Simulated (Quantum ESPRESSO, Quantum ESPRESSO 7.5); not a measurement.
# Al(111): a series in the number of layers

What law, if any, do the results for Al(111) follow against the number of layers?

Program: Quantum ESPRESSO 7.5. Level of theory: plane-wave DFT, PBE, GBRV ultrasoft pseudopotentials. Results are calculated unless marked as measured.

The experiments to compare with:

For Al (clean (111) face), “Properties of real metallic surfaces: Effects of density functional semilocality and van der Waals nonlocality” (2017, arxiv:1702.08515) quotes earlier work: work function (clean (111) face) 4.32 eV.

## Step 1: Starting point

It takes space group Fm-3m (No. 225, cubic). The conventional cell has a = 4.050 Å, b = 4.050 Å, c = 4.050 Å, α = 90.00°, β = 90.00°, γ = 90.00°. Nearest to Al lie 12 Al at 2.86 Å.

Set-up: Symmetric 1×1 slabs with 16 Å of vacuum in the starting cell; the two outer layers of each face relax in a periodic cell and the inner ones are held; a run under open boundaries (ESM, bc1) then gives the work function. Cold smearing of 0.02 Ry, one mesh for all thicknesses. The slabs take the lattice constants of the bulk relaxed by the same program.

Members 6, 7, 8 and 10 took the same steps and show in the table alone.

## Step 2: Variable-cell relaxation of the reference

The bulk crystal is relaxed in cell and atoms; the members are built on its lattice constants.

ref.vc.in

```
&control
  prefix = 'ref.vc'
  outdir = './out'
  pseudo_dir = './pseudo'
  nstep = 40
  forc_conv_thr = 0.0003
  calculation = 'vc-relax'
/
&system
  ibrav = 0
  nat = 1
  ntyp = 1
  ecutwfc = 50
  ecutrho = 250
  occupations = 'smearing'
  smearing = 'mv'
  degauss = 0.02
/
&electrons
  conv_thr = 1e-09
  mixing_beta = 0.4
  electron_maxstep = 120
/
&ions
/
&cell
  press_conv_thr = 0.3
/
ATOMIC_SPECIES
  Al  26.9815  al_pbe_v1.uspp.F.UPF
CELL_PARAMETERS angstrom
  0.00000000000000 2.02500000000000 2.02500000000000
  2.02500000000000 0.00000000000000 2.02500000000000
  2.02500000000000 2.02500000000000 0.00000000000000
ATOMIC_POSITIONS crystal
  Al  0.000000000000 0.000000000000 0.000000000000
K_POINTS automatic
  17 17 17 0 0 0
```

Started as:

```bash
$ OMP_NUM_THREADS=1 mpirun -n 4 pw.x -nk 4 -in ref.vc.in > ref.vc.out
```

Output:

```text
Program PWSCF v.7.5 starts
[citation notice left out]

     Parallel version (MPI & OpenMP), running on       4 processor cores
     Number of MPI processes:                 4
     Threads/MPI process:                     1

     MPI processes distributed on     1 nodes
[...]
Current dimensions of program PWSCF are:
     Max number of different atomic species (ntypx) = 10
     Max number of k-points (npk) =  40000
     Max angular momentum in pseudopotentials (lmaxx) =  4
     Message from routine setup:
     using ibrav=0 with symmetry is DISCOURAGED, use correct ibrav instead

     K-points division:     npool     =       4
     Subspace diagonalization in iterative solution of the eigenvalue problem:
     a serial algorithm will be used

     G-vector sticks info
     --------------------
     sticks:   dense  smooth     PW     G-vecs:    dense   smooth      PW
     Sum         499     409    127                 7391     5329     965

     Using Slab Decomposition

     bravais-lattice index     =            0
     lattice parameter (alat)  =       5.4118  a.u.
     unit-cell volume          =     112.0732 (a.u.)^3
     number of atoms/cell      =            1
     number of atomic types    =            1
     number of electrons       =         3.00
     number of Kohn-Sham states=            6
     kinetic-energy cutoff     =      50.0000  Ry
     charge density cutoff     =     250.0000  Ry
     scf convergence threshold =      1.0E-09
     mixing beta               =       0.4000
     number of iterations used =            8  plain     mixing
     energy convergence thresh.=      1.0E-04
     force convergence thresh. =      3.0E-04
     press convergence thresh. =      3.0E-01
     Exchange-correlation= SLA  PW   PBE  PBE
                           (   1   4   3   4   0   0   0)
     nstep                     =           40

     celldm(1)=   5.411765  celldm(2)=   0.000000  celldm(3)=   0.000000
     celldm(4)=   0.000000  celldm(5)=   0.000000  celldm(6)=   0.000000

     crystal axes: (cart. coord. in units of alat)
               a(1) = (   0.000000   0.707107   0.707107 )
               a(2) = (   0.707107   0.000000   0.707107 )
               a(3) = (   0.707107   0.707107   0.000000 )

     reciprocal axes: (cart. coord. in units 2 pi/alat)
               b(1) = ( -0.707107  0.707107  0.707107 )
               b(2) = (  0.707107 -0.707107  0.707107 )
               b(3) = (  0.707107  0.707107 -0.707107 )

     PseudoPot. # 1 for Al read from file:
     ./pseudo/al_pbe_v1.uspp.F.UPF
     Pseudo is Ultrasoft + core correction, Zval =  3.0
     Generated by new atomic code, or converted to UPF format
     Using radial grid of  893 points,  3 beta functions with:
                l(1) =   0
                l(2) =   1
                l(3) =   2
     Q(r) pseudized with  8 coefficients,  rinner =    0.900   0.900   0.900
                                                       0.900   0.900

     atomic species   valence    mass     pseudopotential
     Al                3.00    26.98150     Al( 1.00)

     48 Sym. Ops., with inversion, found

   Cartesian axes

     site n.     atom                  positions (alat units)
         1        Al     tau(   1) = (   0.0000000   0.0000000   0.0000000  )

     number of k points=   165  Marzari-Vanderbilt smearing, width (Ry)=  0.0200

     Number of k-points >= 100: set verbosity='high' to print them.

     Dense  grid:     7391 G-vectors     FFT dimensions: (  27,  27,  27)

     Smooth grid:     5329 G-vectors     FFT dimensions: (  25,  25,  25)

     Estimated max dynamical RAM per process >      10.02 MB

     Estimated total dynamical RAM >      34.65 MB

     Initial potential from superposition of free atoms

     starting charge       2.9975, renormalised to       3.0000
     Starting wfcs are    4 randomized atomic wfcs +    2 random wfcs

     total cpu time spent up to now is        0.4 secs

     per-process dynamical memory:    11.1 Mb

     Self-consistent Calculation

     iteration #  1     ecut=    50.00 Ry     beta= 0.40
     Davidson diagonalization with overlap
     ethr =  1.00E-02,  avg # of iterations =  5.5

     Threshold (ethr) on eigenvalues was too large:
     Diagonalizing with lowered threshold

     Davidson diagonalization with overlap
     ethr =  2.07E-04,  avg # of iterations =  2.2

     total cpu time spent up to now is        1.0 secs

     total energy              =      -6.70846005 Ry
     estimated scf accuracy    <       0.00619770 Ry

     iteration #  2     ecut=    50.00 Ry     beta= 0.40
[...]
total energy              =      -6.70782064 Ry
     estimated scf accuracy    <       0.00200173 Ry

     iteration #  3     ecut=    50.00 Ry     beta= 0.40
[...]
total energy              =      -6.70789330 Ry
     estimated scf accuracy    <       0.00000515 Ry

     iteration #  4     ecut=    50.00 Ry     beta= 0.40
[...]
total energy              =      -6.70789416 Ry
     estimated scf accuracy    <       0.00000007 Ry

     iteration #  5     ecut=    50.00 Ry     beta= 0.40
[...]
total energy              =      -6.70789416 Ry
     estimated scf accuracy    <          3.2E-09 Ry

     iteration #  6     ecut=    50.00 Ry     beta= 0.40
[...]
End of self-consistent calculation

     Number of k-points >= 100: set verbosity='high' to print the bands.

     the Fermi energy is     7.8265 ev

!    total energy              =      -6.70789416 Ry
     estimated scf accuracy    <          6.9E-11 Ry
     smearing contrib. (-TS)   =       0.00012297 Ry
     internal energy E=F+TS    =      -6.70801713 Ry

     The total energy is F=E-TS. E is the sum of the following terms:
     one-electron contribution =       2.96505471 Ry
     hartree contribution      =       0.00835307 Ry
     xc contribution           =      -4.28985930 Ry
     ewald contribution        =      -5.39156561 Ry

     convergence has been achieved in   6 iterations

     Forces acting on atoms (cartesian axes, Ry/au):

     atom    1 type  1   force =     0.00000000    0.00000000    0.00000000

     Total force =     0.000000     Total SCF correction =     0.000000

     Computing stress (Cartesian axis) and pressure

          total   stress  (Ry/bohr**3)                   (kbar)     P=       -6.07
[...]
estimated scf accuracy    <          2.3E-12 Ry
     smearing contrib. (-TS)   =       0.00011864 Ry
     internal energy E=F+TS    =      -6.70803110 Ry

     The total energy is F=E-TS. E is the sum of the following terms:
     one-electron contribution =       2.98314045 Ry
     hartree contribution      =       0.00840632 Ry
     xc contribution           =      -4.29406417 Ry
     ewald contribution        =      -5.40551371 Ry

     convergence has been achieved in   4 iterations

     Forces acting on atoms (cartesian axes, Ry/au):

     atom    1 type  1   force =     0.00000000    0.00000000    0.00000000

     Total force =     0.000000     Total SCF correction =     0.000000

     Computing stress (Cartesian axis) and pressure

          total   stress  (Ry/bohr**3)                   (kbar)     P=       -0.10
  -0.00000070   0.00000000   0.00000000           -0.10        0.00        0.00
  -0.00000000  -0.00000070  -0.00000000           -0.00       -0.10       -0.00
  -0.00000000  -0.00000000  -0.00000070           -0.00       -0.00       -0.10

     Energy error            =      6.8E-06 Ry
     Gradient error          =      0.0E+00 Ry/Bohr
     Cell gradient error     =      1.0E-01 kbar

     bfgs converged in   3 scf cycles and   2 bfgs steps
     (criteria: energy <  1.0E-04 Ry, force <  3.0E-04 Ry/Bohr, cell <  3.0E-01 kbar)

     End of BFGS Geometry Optimization

     Final enthalpy           =      -6.7079124680 Ry

     File ./out/ref.vc.bfgs deleted, as requested
Begin final coordinates
     new unit-cell volume =    111.20785 a.u.^3 (    16.47930 Ang^3 )
     density =      2.71879 g/cm^3

CELL_PARAMETERS (angstrom)
   0.000000000   2.019774799   2.019774799
   2.019774799   0.000000000   2.019774799
   2.019774799   2.019774799  -0.000000000

ATOMIC_POSITIONS (crystal)
Al               0.0000000000        0.0000000000        0.0000000000
End final coordinates

[...]
Final scf calculation at the relaxed structure.
     The G-vectors are recalculated for the final unit cell
     Results may differ from those at the preceding step.

     G-vector sticks info
     --------------------
     sticks:   dense  smooth     PW     G-vecs:    dense   smooth      PW
     Sum         499     397    127                 7391     5209     965

     Using Slab Decomposition

     bravais-lattice index     =            0
     lattice parameter (alat)  =       5.4118  a.u.
     unit-cell volume          =     111.2078 (a.u.)^3
     number of atoms/cell      =            1
     number of atomic types    =            1
     number of electrons       =         3.00
     number of Kohn-Sham states=            6
     kinetic-energy cutoff     =      50.0000  Ry
     charge density cutoff     =     250.0000  Ry
     scf convergence threshold =      1.0E-11
     mixing beta               =       0.4000
     number of iterations used =            8  plain     mixing
     press convergence thresh. =      3.0E-01
     Exchange-correlation= SLA  PW   PBE  PBE
                           (   1   4   3   4   0   0   0)

     celldm(1)=   5.411765  celldm(2)=   0.000000  celldm(3)=   0.000000
     celldm(4)=   0.000000  celldm(5)=   0.000000  celldm(6)=   0.000000

     crystal axes: (cart. coord. in units of alat)
               a(1) = (   0.000000   0.705282   0.705282 )
               a(2) = (   0.705282   0.000000   0.705282 )
               a(3) = (   0.705282   0.705282  -0.000000 )

     reciprocal axes: (cart. coord. in units 2 pi/alat)
               b(1) = ( -0.708936  0.708936  0.708936 )
               b(2) = (  0.708936 -0.708936  0.708936 )
               b(3) = (  0.708936  0.708936 -0.708936 )

     PseudoPot. # 1 for Al read from file:
     ./pseudo/al_pbe_v1.uspp.F.UPF
     Pseudo is Ultrasoft + core correction, Zval =  3.0
     Generated by new atomic code, or converted to UPF format
     Using radial grid of  893 points,  3 beta functions with:
                l(1) =   0
                l(2) =   1
                l(3) =   2
     Q(r) pseudized with  8 coefficients,  rinner =    0.900   0.900   0.900
                                                       0.900   0.900

     atomic species   valence    mass     pseudopotential
     Al                3.00    26.98150     Al( 1.00)

     48 Sym. Ops., with inversion, found

   Cartesian axes

     site n.     atom                  positions (alat units)
         1        Al     tau(   1) = (   0.0000000   0.0000000   0.0000000  )

     number of k points=   165  Marzari-Vanderbilt smearing, width (Ry)=  0.0200

     Number of k-points >= 100: set verbosity='high' to print them.

     Dense  grid:     7391 G-vectors     FFT dimensions: (  27,  27,  27)

     Smooth grid:     5209 G-vectors     FFT dimensions: (  25,  25,  25)

     Estimated max dynamical RAM per process >      10.05 MB

     Estimated total dynamical RAM >      34.79 MB

     Initial potential from superposition of free atoms

     starting charge       2.9975, renormalised to       3.0000
     Starting wfcs are    4 randomized atomic wfcs +    2 random wfcs

     total cpu time spent up to now is        4.4 secs

     per-process dynamical memory:    12.5 Mb

     Self-consistent Calculation

     iteration #  1     ecut=    50.00 Ry     beta= 0.40
     Davidson diagonalization with overlap
     c_bands:  2 eigenvalues not converged
     c_bands:  1 eigenvalues not converged
     c_bands:  1 eigenvalues not converged
     c_bands:  1 eigenvalues not converged
     c_bands:  1 eigenvalues not converged
     c_bands:  1 eigenvalues not converged
     c_bands:  1 eigenvalues not converged
     c_bands:  1 eigenvalues not converged
     c_bands:  1 eigenvalues not converged
     c_bands:  1 eigenvalues not converged
     c_bands:  2 eigenvalues not converged
     c_bands:  2 eigenvalues not converged
     c_bands:  1 eigenvalues not converged
     c_bands:  1 eigenvalues not converged
     c_bands:  1 eigenvalues not converged
     c_bands:  1 eigenvalues not converged
     ethr =  1.00E-06,  avg # of iterations = 14.3

     total cpu time spent up to now is        5.3 secs

     total energy              =      -6.70848632 Ry
     estimated scf accuracy    <       0.00618203 Ry

[...]
iteration #  7     ecut=    50.00 Ry     beta= 0.40
[...]
End of self-consistent calculation

     Number of k-points >= 100: set verbosity='high' to print the bands.

     the Fermi energy is     7.9081 ev

!    total energy              =      -6.70791235 Ry
     estimated scf accuracy    <          5.6E-14 Ry
     smearing contrib. (-TS)   =       0.00011864 Ry
     internal energy E=F+TS    =      -6.70803098 Ry

     The total energy is F=E-TS. E is the sum of the following terms:
     one-electron contribution =       2.98314054 Ry
     hartree contribution      =       0.00840633 Ry
     xc contribution           =      -4.29406415 Ry
     ewald contribution        =      -5.40551371 Ry

     convergence has been achieved in   7 iterations

     Forces acting on atoms (cartesian axes, Ry/au):

     atom    1 type  1   force =     0.00000000    0.00000000    0.00000000

     Total force =     0.000000     Total SCF correction =     0.000000

     Computing stress (Cartesian axis) and pressure

          total   stress  (Ry/bohr**3)                   (kbar)     P=       -0.10
  -0.00000070   0.00000000  -0.00000000           -0.10        0.00       -0.00
   0.00000000  -0.00000070   0.00000000            0.00       -0.10        0.00
  -0.00000000   0.00000000  -0.00000070           -0.00        0.00       -0.10

[...]
=------------------------------------------------------------------------------=
   JOB DONE.
=------------------------------------------------------------------------------=
```

Elapsed: 7.3 s, on 4 MPI ranks of Arm Neoverse V1, shared host; peak memory 0.19 GiB.

The steps of the relaxation:

```
step  energy less that of the first step (eV)  largest force (eV/Å)  volume (Å³)
   1                                   0.0000                0.0000        16.61
   2                                  -0.0002                0.0000        16.56
   3                                  -0.0002                0.0000        16.48
   4                                  -0.0002                0.0000        16.48
```

```
conventional cell, symmetrised  before  after  change
                         a (Å)   4.050  4.040  -0.3 %
                         b (Å)   4.050  4.040  -0.3 %
                         c (Å)   4.050  4.040  -0.3 %
              volume (Å³/atom)   16.61  16.48  -0.8 %
```

Final coordinates:

```cif
data_structure
_symmetry_space_group_name_H-M 'P 1'
_symmetry_Int_Tables_number 1
_cell_length_a 2.8564
_cell_length_b 2.8564
_cell_length_c 2.8564
_cell_angle_alpha 60.000
_cell_angle_beta 60.000
_cell_angle_gamma 60.000
_cell_volume 16.48
loop_
_atom_site_label
_atom_site_type_symbol
_atom_site_fract_x
_atom_site_fract_y
_atom_site_fract_z
_atom_site_occupancy
Al1 Al 0.00000 0.00000 0.00000 1
```

 The last row is no step: it is a fresh SCF in the final cell with a new plane-wave basis, +0 meV from the row before.

Numbers from this step:

| Quantity | Value |
| --- | --- |
| free energy | -91.2658 eV |
| Fermi energy | 7.908 eV |

[end of part 1 of 7]

[Logs are printed without paths, hosts, clocks, repeated set-up lines and the standing remarks that a program may print on its own settings, such as how far it seeks lower states.]

[Hosts, paths, dates, database ids (printed as entryN), source tags and the programs' standing remarks are cut or masked in the printed files.]

[Maps of the electrostatic potential energy from the unnamed code leave out the sawtooth potential of an applied field or a dipole correction, so their vacuum need not be flat; planar profiles and work functions include it.]
